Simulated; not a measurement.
# FeB: which magnetic order is lowest

Aim: find out whether FeB carries moments, and which collinear order costs least.

Program: an electronic-structure code. Level of theory: PBEsol; plane-wave spin-polarised DFT, collinear, PAW, self-consistent single point; PAW set soft_1. Results are calculated unless marked as measured.

**1. The structure**

Symmetry: Cmcm, No. 63, orthorhombic system. Conventional cell: a = 2.905 Å, b = 7.584 Å, c = 2.921 Å, α = 90.00°, β = 90.00°, γ = 90.00°. Nearest to Fe lie 7 B at 2.15 to 2.18 Å. B has 2 B at 1.78 Å and 7 Fe at 2.15 to 2.18 Å nearest. Farther neighbours are not listed.

Structure file:

```cif
data_structure
_symmetry_space_group_name_H-M 'Cmcm'
_symmetry_Int_Tables_number 63
_cell_length_a 2.9049
_cell_length_b 7.5838
_cell_length_c 2.9208
_cell_angle_alpha 90.000
_cell_angle_beta 90.000
_cell_angle_gamma 90.000
_cell_volume 64.35
loop_
_atom_site_label
_atom_site_type_symbol
_atom_site_symmetry_multiplicity
_atom_site_Wyckoff_symbol
_atom_site_fract_x
_atom_site_fract_y
_atom_site_fract_z
_atom_site_occupancy
Fe1 Fe 4 c 0.50000 0.64577 0.75000 1
B1 B 4 c 0.50000 0.93339 0.75000 1
```

**2. Run 1 (ferro ++)**

A self-consistent run from these starting moments shows which magnetic state they lead to.

All moments start parallel, the simplest order.

File input.yaml:

```yaml
crystal:
  lattice:
    - [1.45245122, -3.79189529, 0.0]
    - [1.45245122, 3.79189529, 0.0]
    - [0.0, 0.0, 2.92077102]
  atoms:
    - { symbol: Fe, position: [0.85423014, 0.14576986, 0.75], spin: 2.8 }
    - { symbol: Fe, position: [0.14576986, 0.85423014, 0.25], spin: 2.8 }
    - { symbol: B, position: [0.56660974, 0.43339026, 0.75] }
    - { symbol: B, position: [0.43339026, 0.56660974, 0.25] }
magnetization:
  spin_polarized: true
kpoints:
  mp_grid: { grid: [14, 14, 14] }
hamiltonian:
  xc: pbesol
  pseudopotentials: { kind: paw, paw: { folder: soft_1 }, xc_functional: pbe }
scf:
  occupations: { method: fermi_dirac, width: 0.1 }
  lower_state_search: "off"
checkpoint:
  write: ground.run
  compress: false
  write_wavefunctions: false
  write_every: 100000
```

Started as:

```sh
$ dft run input.yaml --threads 4 --pin off --max-ram 8192MiB --backend cpu --events-out ev --progress --plain --runs-dir out
```

Numbers of over 12 decimals in the logs are rounded to 6 here.

The program printed:

```text
Engine: dft, aarch64-unknown-linux-gnu
Pseudopotentials: kind: paw
Pseudopotential: Fe, paw, valence charge 16, recommended cutoff 420 eV (normal), soft_1/Fe.paw
Pseudopotential: B, paw, valence charge 3, recommended cutoff 420 eV (normal), soft_1/B.paw
Functional definition: PBEsol
  exchange = pbesol_x
  correlation = pbesol_c
Crystal: 4 atoms, lattice volume = 32.173 Å³
Basis set: ecut = 420 eV, 621 PW (Γ)
Bands: 27, of which v1, the nominal top of the filled ones, is band 19 counted from 1 (18 counted from 0)
Symmetry: 8 space group operations
Space group: Cmcm (ITA 63), of the structure as read, at distance tolerance 3.2e-5 Å
Magnetic group: BNS 63.457 (UNI 555), of the structure as read, at distance tolerance 3.2e-5 Å
k-points: 456 of 2744
Non-local potential: Fe, projectors of the file, l = 0: 3, l = 1: 2, l = 2: 3, l = 3: 1
Non-local potential: B, projectors of the file, l = 0: 2, l = 1: 2, l = 2: 1
PAW form: soft (Blöchl's): semilocal exchange-correlation on the pseudo side does not see the compensation charge
PAW frozen core: Fe, regenerated for the run's functional, and the local potential with it (the file was generated under x = pbe(κ = 0.804, μ = 0.219515), c = pbe(β = 0.066725))
PAW frozen core: B, regenerated for the run's functional, and the local potential with it (the file was generated under x = pbe(κ = 0.804, μ = 0.219515), c = pbe(β = 0.066725))
PAW one-centre angular grid: Fe, 590 points (default); XC on 64 Gauss nodes
PAW one-centre angular grid: B, 110 points (default); XC on 64 Gauss nodes
Initial density: superposition of atomic densities (chi_scale 0.1, normalization cell)
Starting moments: Σ|m| = 5.6 μB on 2 of 4 sites
Initial wavefunctions: pseudopotential atomic-orbital guess
Functional: x = pbesol(κ = 0.804, μ = 0.123457), c = pbesol(β = 0.046)
SCF iter   1: F=—  HF=-9205.285068 eV  |F-HF|=—  |Δ(HF+E_count)|=         —  Δρ=1.20e-1 (↑1.20e-1 ↓4.05e-2)  dr2=5.67e0  dr2_m=1.12e0  M=3.948 μB ∫|m|=4.218 μB  β_m=0.30  ethr=3.10e-3  ⟨swp⟩=4.9  Hψ=87832  notcnv=0
preconditioner: auto → Kerker (q_TF=auto, 2.805 Å⁻¹)  [metal: Δε(μ)=0.001 eV  Ē_g=9.406 eV  σ=0.100 eV  W_gap=0.00  n_scr=12 (ndim 8)  ℏωp=30.7 eV  f_vac=0.000  D(μ)=2.10/eV (n_scr^D=26)]
spin=Collinear: Kerker preconditioning applied to the charge; magnetization (m = ρ↑ − ρ↓) channel mixes plain (no charge-response kernel on spin).
SCF iter   2: F=—  HF=-9204.704266 eV  |F-HF|=—  |Δ(HF+E_count)|=   5.81e-1  Δρ=5.84e-2 (↑5.84e-2 ↓4.40e-2)  dr2=6.06e-1  dr2_m=7.03e-1  M=3.747 μB ∫|m|=4.071 μB  β_m=0.30  ethr=3.10e-3  ⟨swp⟩=3.0  Hψ=49445  notcnv=0  defer=682
SCF iter   3: F=—  HF=-9204.680037 eV  |F-HF|=—  |Δ(HF+E_count)|=   2.42e-2  Δρ=4.31e-2 (↑4.31e-2 ↓4.08e-2)  dr2=1.77e-1  dr2_m=4.95e-1  M=3.601 μB ∫|m|=3.949 μB  β_m=0.30  ethr=1.60e-3  ⟨swp⟩=2.0  Hψ=30963  notcnv=0  defer=722
SCF iter   4: F=—  HF=-9204.702558 eV  |F-HF|=—  |Δ(HF+E_count)|=   2.25e-2  Δρ=3.98e-2 (↑3.36e-2 ↓3.98e-2)  dr2=1.94e-2  dr2_m=3.95e-1  M=3.442 μB ∫|m|=3.808 μB  β_m=0.30  ethr=4.67e-4  ⟨swp⟩=2.6  Hψ=43890  notcnv=0  defer=732
SCF iter   5: F=—  HF=-9204.756893 eV  |F-HF|=—  |Δ(HF+E_count)|=   5.43e-2  Δρ=3.32e-2 (↑2.68e-2 ↓3.32e-2)  dr2=2.07e-2  dr2_m=2.64e-1  M=3.361 μB ∫|m|=3.730 μB  β_m=0.30  ethr=5.10e-5  ⟨swp⟩=1.0  Hψ=27760  notcnv=0  defer=731
SCF iter   6: F=—  HF=-9204.778241 eV  |F-HF|=—  |Δ(HF+E_count)|=   2.13e-2  Δρ=2.64e-2 (↑2.64e-2 ↓2.10e-2)  dr2=9.90e-3  dr2_m=1.65e-1  M=3.319 μB ∫|m|=3.682 μB  β_m=0.30  ethr=5.10e-5  ⟨swp⟩=2.2  Hψ=36593  notcnv=0  defer=731
SCF iter   7: F=—  HF=-9204.798910 eV  |F-HF|=—  |Δ(HF+E_count)|=   2.07e-2  Δρ=2.07e-2 (↑2.07e-2 ↓1.92e-2)  dr2=5.40e-4  dr2_m=1.17e-1  M=3.256 μB ∫|m|=3.619 μB  β_m=0.30  ethr=2.61e-5  ⟨swp⟩=1.5  Hψ=28137  notcnv=0  defer=731
SCF iter   8: F=—  HF=-9204.813258 eV  |F-HF|=—  |Δ(HF+E_count)|=   1.43e-2  Δρ=1.75e-2 (↑1.75e-2 ↓1.54e-2)  dr2=1.60e-3  dr2_m=7.99e-2  M=3.213 μB ∫|m|=3.573 μB  β_m=0.30  ethr=1.42e-6  ⟨swp⟩=2.0  Hψ=44030  notcnv=0  defer=731
SCF iter   9: F=—  HF=-9204.820948 eV  |F-HF|=—  |Δ(HF+E_count)|=   7.69e-3  Δρ=1.41e-2 (↑1.41e-2 ↓1.40e-2)  dr2=1.05e-4  dr2_m=5.81e-2  M=3.168 μB ∫|m|=3.525 μB  β_m=0.30  ethr=1.42e-6  ⟨swp⟩=2.5  Hψ=38398  notcnv=0  defer=731
Mixer restart at iter 9: flushing history
spin-set hold released at iteration 9 (site moments contracting): the magnetisation degrees of freedom join the quasi-Newton model from the next iteration; the mixer history was flushed
SCF iter  10: F=—  HF=-9204.826475 eV  |F-HF|=—  |Δ(HF+E_count)|=   5.53e-3  Δρ=1.21e-2 (↑1.21e-2 ↓1.18e-2)  dr2=1.35e-4  dr2_m=4.17e-2  M=3.133 μB ∫|m|=3.486 μB  β_m=0.39  ethr=2.76e-7  ⟨swp⟩=2.1  Hψ=40290  notcnv=0  defer=731
SCF iter  11: F=—  HF=-9204.837976 eV  |F-HF|=—  |Δ(HF+E_count)|=   1.15e-2  Δρ=5.93e-3 (↑4.54e-3 ↓5.93e-3)  dr2=8.70e-4  dr2_m=8.01e-3  M=3.012 μB ∫|m|=3.345 μB  β_m=0.61  ethr=2.76e-7  ⟨swp⟩=2.6  Hψ=44696  notcnv=0  defer=732
SCF iter  12: F=—  HF=-9204.840563 eV  |F-HF|=—  |Δ(HF+E_count)|=   2.59e-3  Δρ=1.26e-3 (↑1.26e-3 ↓5.60e-4)  dr2=3.01e-4  dr2_m=1.53e-4  M=2.923 μB ∫|m|=3.237 μB  β_m=0.64  ethr=2.76e-7  ⟨swp⟩=2.5  Hψ=45608  notcnv=0  defer=755
SCF iter  13: F=—  HF=-9204.840633 eV  |F-HF|=—  |Δ(HF+E_count)|=   7.09e-5  Δρ=5.85e-4 (↑2.81e-4 ↓5.85e-4)  dr2=9.92e-5  dr2_m=3.77e-5  M=2.913 μB ∫|m|=3.223 μB  β_m=0.77  ethr=2.76e-7  ⟨swp⟩=2.0  Hψ=43985  notcnv=0  defer=816
SCF iter  14: F=—  HF=-9204.840673 eV  |F-HF|=—  |Δ(HF+E_count)|=   3.98e-5  Δρ=9.91e-5 (↑7.64e-5 ↓9.91e-5)  dr2=1.84e-6  dr2_m=1.51e-6  M=2.909 μB ∫|m|=3.214 μB  β_m=0.89  ethr=2.61e-7  ⟨swp⟩=1.9  Hψ=33421  notcnv=0  defer=819
SCF iter  15: F=—  HF=-9204.840676 eV  |F-HF|=—  |Δ(HF+E_count)|=   2.45e-6  Δρ=3.01e-5 (↑3.01e-5 ↓2.02e-5)  dr2=2.35e-7  dr2_m=1.03e-7  M=2.909 μB ∫|m|=3.213 μB  β_m=0.93  ethr=4.85e-9  ⟨swp⟩=2.3  Hψ=37639  notcnv=0  defer=820
iter 16 met the thresholds in force, and the SCF goes on: an eigenvalue changes by 0.58 meV, over its tolerance of 0.50 meV (output.eigenvalues, Limitations)
SCF iter  16: F=-9204.840676 eV  HF=-9204.840676 eV  |F-HF|=2.56e-8  |Δ(HF+E_count)|=   9.06e-8  Δρ=7.31e-6 (↑4.41e-6 ↓7.31e-6)  dr2=3.50e-8  dr2_m=2.01e-9  M=2.908 μB ∫|m|=3.213 μB  β_m=0.96  ethr=2.63e-10  ⟨swp⟩=3.0  Hψ=53786  notcnv=0
SCF iter  17: F=-9204.840676 eV  HF=-9204.840676 eV  |F-HF|=5.56e-9  |Δ(HF+E_count)|=   1.14e-9  Δρ=2.60e-6 (↑2.60e-6 ↓2.34e-6)  dr2=5.27e-9  dr2_m=1.78e-10  M=2.908 μB ∫|m|=3.213 μB  ethr=9.22e-11  ⟨swp⟩=1.0  Hψ=53017  notcnv=0
SCF 1 converged in 17 iterations: F = -9204.840676 eV  dr2 = 5.27e-9
  greatest PAW one-centre occupation: 1.001 electrons in one spin orbital (limit 2), on the Fe atom at site 1 (counted from 0), in its partial waves of l = 1
SCF converged after 17 iterations
an eigenvalue changed by more than its tolerance at an iteration that met the thresholds in force, so the SCF went on 1 time: the last check found none over its tolerance
Magnetization: 2.9083 μB (20.4541 up, 17.5459 down)
Absolute magnetization: 3.2128 μB (∫|ρ↑−ρ↓|, with the PAW one-centre terms)
Spin contamination: 0.0419 ħ² per cell (⟨S²⟩ above its minimum at these occupations)
Per-site moments (μB) at R_I (Å): [(1.462323, 0.884977), (1.462323, 0.884977), (-0.036299, 0.732516), (-0.036299, 0.732516)]
Free energy (F): -9204.840676 eV
Harris-Foulkes:  -9204.840676 eV  (|F-HF|=5.56e-9)
Internal energy: -9204.744081 eV  (E = F + TS)
E sigma→0 (E₀):  -9204.792378 eV
Entropy (-TS):   -0.096595 eV (-24.149 meV/atom)
Fermi energy:    18.167826 eV
--- Per-component energies (eV) ---
  E_band       = -389.101519
  E_kinetic    = 766.574103
  E_local      = -4631.271641  (includes V_loc(G=0)·N_el)
  E_nonlocal   = 594.991715
  E_hartree    = 1947.819631
  E_xc         = -288.803717
  E_vxc        = -365.566248  (∫ρ·V_xc dr)
  E_paw        = -2848.913810  (= ΣΔE_a)
  E_vpaw       = -649.460926  (= ΣTr[D̂ρ^β])
  E_aug_tail   = -0.001874  (compensation charges beyond the density's cutoff)
  E_ewald      = -4745.526314
  E_core_change = 0.387826  (= ΣΔE_core)
  E_smearing   = -0.096595  (= −TS)
  E_closure    = -0.000000  (closes the sum)
  Σ components = -9204.840676   (vs F -9204.840676, Δ=0.00e0)
```

Run time: 20 s. Hardware: 4 threads of Arm Neoverse V1, shared host; peak memory 0.75 GiB.

Site moment by atom:

```tsv
atom	site moment (μB)
Fe1	1.46
Fe2	1.46
B3	-0.04
B4	-0.04
```

The run ends ferromagnetic, with moments up to 1.46 μB.

**3. Order 2, typed as antiferro +−**

Now an order with opposed moments, at the same cutoff and smearing.

input.yaml, the sections that differ from step 2:

```yaml
crystal:
  lattice:
    - [1.45245122, -3.79189529, 0.0]
    - [1.45245122, 3.79189529, 0.0]
    - [0.0, 0.0, 2.92077102]
  atoms:
    - { symbol: Fe, position: [0.85423014, 0.14576986, 0.75], spin: 2.8 }
    - { symbol: Fe, position: [0.14576986, 0.85423014, 0.25], spin: -2.8 }
    - { symbol: B, position: [0.56660974, 0.43339026, 0.75] }
    - { symbol: B, position: [0.43339026, 0.56660974, 0.25] }
output:
  write_density: true
  write_potential: true
  elf: true
  volumetric_format: npy
# magnetization, kpoints, hamiltonian, scf, checkpoint: as in step 2
```

The program printed:

```text
[...]
Crystal: 4 atoms, lattice volume = 32.173 Å³
Basis set: ecut = 420 eV, 621 PW (Γ)
Bands: 27, of which v1, the nominal top of the filled ones, is band 19 counted from 1 (18 counted from 0)
Symmetry: 4 space group operations
[...]
k-points: 456 of 2744 (time reversal used)
[...]
Starting moments: Σ|m| = 5.6 μB on 2 of 4 sites
Starting magnetic order: antiferromagnet; an inversion exchanges its spin sublattices: spin-degenerate at every k-point
[...]
SCF iter   1: F=—  HF=-9205.101031 eV  |F-HF|=—  |Δ(HF+E_count)|=         —  Δρ=9.48e-2 (↑9.48e-2 ↓9.48e-2)  dr2=5.70e0  dr2_m=1.39e0  M=0.000 μB ∫|m|=4.061 μB  β_m=0.30  ethr=3.10e-3  ⟨swp⟩=4.9  Hψ=89300  notcnv=0  defer=186
[...]
SCF iter  19: F=-9204.712889 eV  HF=-9204.712889 eV  |F-HF|=7.62e-10  |Δ(HF+E_count)|=   5.29e-9  Δρ=1.88e-6 (↑1.68e-6 ↓1.88e-6)  dr2=1.49e-9  dr2_m=3.79e-10  M=-0.000 μB ∫|m|=2.472 μB  ethr=1.44e-10  ⟨swp⟩=1.0  Hψ=58382  notcnv=0
SCF 1 converged in 19 iterations: F = -9204.712889 eV  dr2 = 1.49e-9
[...]
SCF converged after 19 iterations
[...]
Magnetization: -0.0000 μB (19.0000 up, 19.0000 down)
Absolute magnetization: 2.4726 μB (∫|ρ↑−ρ↓|, with the PAW one-centre terms)
[...]
Per-site moments (μB) at R_I (Å): [(1.127265, 0.884977), (-1.127275, 0.884977), (0.00189775, 0.732516), (-0.00189721, 0.732516)]
Free energy (F): -9204.712889 eV
[...]
Internal energy: -9204.604781 eV  (E = F + TS)
E sigma→0 (E₀):  -9204.658835 eV
Entropy (-TS):   -0.108108 eV (-27.027 meV/atom)
Fermi energy:    17.954369 eV
[...]
--- Band table (eV; the first three rows and the last of 912) ---
  k-point 0 ↑: bands = [... 15 lower, 16.5065, 16.5880, 16.9928, 17.5737, 17.7716, 18.2448, 21.0656, 21.9785, ... 4 higher]
  k-point 1 ↑: bands = [... 15 lower, 16.2719, 16.7964, 17.0463, 17.5730, 17.7844, 18.2727, 21.0632, 22.0163, ... 4 higher]
  k-point 2 ↑: bands = [... 15 lower, 15.9363, 17.0534, 17.1251, 17.5824, 17.8309, 18.3701, 21.0227, 22.1321, ... 4 higher]
  k-point 455 ↓: bands = [... 15 lower, 15.8764, 16.2051, 17.0532, 17.1538, 17.4217, 18.3925, 18.9591, 23.9027, ... 4 higher]
```

Wall time 46 s (4 threads); peak memory 0.93 GiB; 3 min of CPU time.

Site moment by atom:

```tsv
atom	site moment (μB)
Fe1	1.13
Fe2	-1.13
B3	0.00
B4	0.00
```

The run ends antiferromagnetic, with moments up to 1.13 μB, 31.9 meV an atom above the first run in free energy.

Spin density in the bc plane of the conventional cell at fractional x = 0.500, with atoms of Fe and B within 0.2 Å of it.

Values in e/Å³, 5 rows by 16 columns, each cell a mean:
```
 0.0  0.0  0.0  0.0  0.0  0.0  0.0  0.0  0.0  0.5  1.3  0.5  0.0  0.0  0.0  0.0
 0.0  0.0  0.0  0.0  0.0  0.0  0.0  0.0  0.0  0.6  1.7  0.6  0.0  0.0  0.0  0.0
 0.0  0.0  0.0  0.0 -0.1 -0.5 -0.4  0.0  0.0  0.1  0.2  0.1  0.0  0.0  0.0  0.0
 0.0  0.0  0.0  0.0 -0.3 -1.7 -1.3 -0.1  0.0  0.0  0.0  0.0  0.0  0.0  0.0  0.0
 0.0  0.0  0.0  0.0 -0.2 -0.8 -0.6 -0.1  0.0  0.0  0.1  0.1  0.0  0.0  0.0  0.0
```
Columns run along b (7.6 Å), rows up along c (2.9 Å), edges of the conventional cell, whose origin can differ from the input's. Atoms in or near the plane, at fractional coordinates: Fe at (0.65, 0.75), Fe at (0.35, 0.25), B at (0.93, 0.75), B at (0.07, 0.25).

Valence density in the bc plane of the conventional cell at fractional x = 0.500, with atoms of Fe and B within 0.2 Å of it. It is the smooth field of the valence electrons, not physical close to the nuclei.

Ten steps, logarithmic in the rise over the least value, from '0' (0 e/Å³) to '9' (26 e/Å³), each cell a mean:
```
211000011002577311122
210000000003799611211
210000000002798511222
221000122101355211122
222112676310111000012
212213899510000000011
222113798410000000011
221101465200122100112
```
Columns run along b (7.6 Å), rows up along c (2.9 Å), edges of the conventional cell, whose origin can differ from the input's. Atoms in or near the plane, at fractional coordinates: Fe at (0.65, 0.75), Fe at (0.35, 0.25), B at (0.93, 0.75), B at (0.07, 0.25).

ELF in the bc plane of the conventional cell at fractional x = 0.500, with atoms of Fe and B within 0.2 Å of it. It is the smooth field of the valence electrons, not physical close to the nuclei.

Values, 5 rows by 16 columns, each cell a mean:
```
0.60 0.49 0.36 0.29 0.22 0.19 0.21 0.24 0.19 0.38 0.62 0.39 0.29 0.58 0.37 0.33
0.54 0.45 0.31 0.27 0.24 0.21 0.23 0.26 0.19 0.45 0.72 0.45 0.30 0.58 0.29 0.20
0.66 0.52 0.55 0.36 0.21 0.33 0.29 0.19 0.22 0.20 0.25 0.19 0.27 0.46 0.54 0.66
0.24 0.11 0.53 0.40 0.37 0.75 0.65 0.25 0.23 0.27 0.24 0.24 0.26 0.26 0.35 0.52
0.58 0.44 0.57 0.38 0.24 0.44 0.37 0.19 0.23 0.19 0.20 0.18 0.27 0.40 0.51 0.65
```
Columns run along b (7.6 Å), rows up along c (2.9 Å), edges of the conventional cell, whose origin can differ from the input's. Atoms in or near the plane, at fractional coordinates: Fe at (0.65, 0.75), Fe at (0.35, 0.25), B at (0.93, 0.75), B at (0.07, 0.25).

**4. Order 3, typed as antiferro q=(1/2,1/2,0) +−+−**

Wavevectors q are in fractions of the reciprocal vectors of the first cell as typed.

This order needs a doubled cell of 8 atoms.

input.yaml, the sections that differ from step 3:

```yaml
crystal:
  lattice:
    - [2.90490244, -7.58379058, 0.0]
    - [2.90490244, 0.0, 0.0]
    - [0.0, 0.0, 2.92077102]
  atoms:
    - { symbol: Fe, position: [0.35423014, 0.14576986, 0.75], spin: 2.8 }
    - { symbol: Fe, position: [0.85423014, 0.14576986, 0.75], spin: -2.8 }
    - { symbol: Fe, position: [0.64576986, 0.85423014, 0.25], spin: 2.8 }
    - { symbol: Fe, position: [0.14576986, 0.85423014, 0.25], spin: -2.8 }
    - { symbol: B, position: [0.06660974, 0.43339026, 0.75] }
    - { symbol: B, position: [0.56660974, 0.43339026, 0.75] }
    - { symbol: B, position: [0.93339026, 0.56660974, 0.25] }
    - { symbol: B, position: [0.43339026, 0.56660974, 0.25] }
kpoints:
  mp_grid: { grid: [7, 14, 14] }
# magnetization, hamiltonian, scf, checkpoint: as in step 3
# output: removed
```

The program printed:

```text
[...]
Crystal: 8 atoms, lattice volume = 64.345 Å³
Basis set: ecut = 420 eV, 1245 PW (Γ)
Bands: 53, of which v1, the nominal top of the filled ones, is band 38 counted from 1 (37 counted from 0)
Symmetry: 8 space group operations
[...]
k-points: 256 of 1372
[...]
Starting moments: Σ|m| = 11.2 μB on 4 of 8 sites
[...]
Per-site moments (μB) at R_I (Å): [(1.146863, 0.884977), (-1.146863, 0.884977), (1.146863, 0.884977), (-1.146863, 0.884977), (0.013725, 0.732516), (-0.013725, 0.732516), (0.013725, 0.732516), (-0.013725, 0.732516)]
Free energy (F): -18409.432966 eV
[...]
Internal energy: -18409.209542 eV  (E = F + TS)
E sigma→0 (E₀):  -18409.321254 eV
Entropy (-TS):   -0.223425 eV (-27.928 meV/atom)
Fermi energy:    17.934087 eV
[...]
[key lines of the parts left out:]
SCF converged after 18 iterations
Magnetization: 0.0000 μB (38.0000 up, 38.0000 down)
```

Wall time 25 s (4 threads); peak memory 1.1 GiB; 96 s of CPU time.

Site moment by atom:

```tsv
atom	site moment (μB)
Fe1	1.15
Fe2	-1.15
Fe3	1.15
Fe4	-1.15
B5	0.01
B6	-0.01
B7	0.01
B8	-0.01
```

The run ends antiferromagnetic, with moments up to 1.15 μB, 31.0 meV an atom above the first run in free energy.

(Continued in part 2 of 2.)

[Logs and program files are shortened in this print: banners, set-up blocks, solver, clock and traceback lines can be left out without a mark of their own.]

[Logs are printed without paths, hosts, clocks, repeated set-up lines and the standing remarks that a program may print on its own settings, such as how far it seeks lower states.]

[Hosts, paths, dates, database ids (printed as entryN), source tags and the programs' standing remarks are cut or masked in the printed files.]

[Where a cell is said to come from a database of computed structures, the database is the Materials Project.]
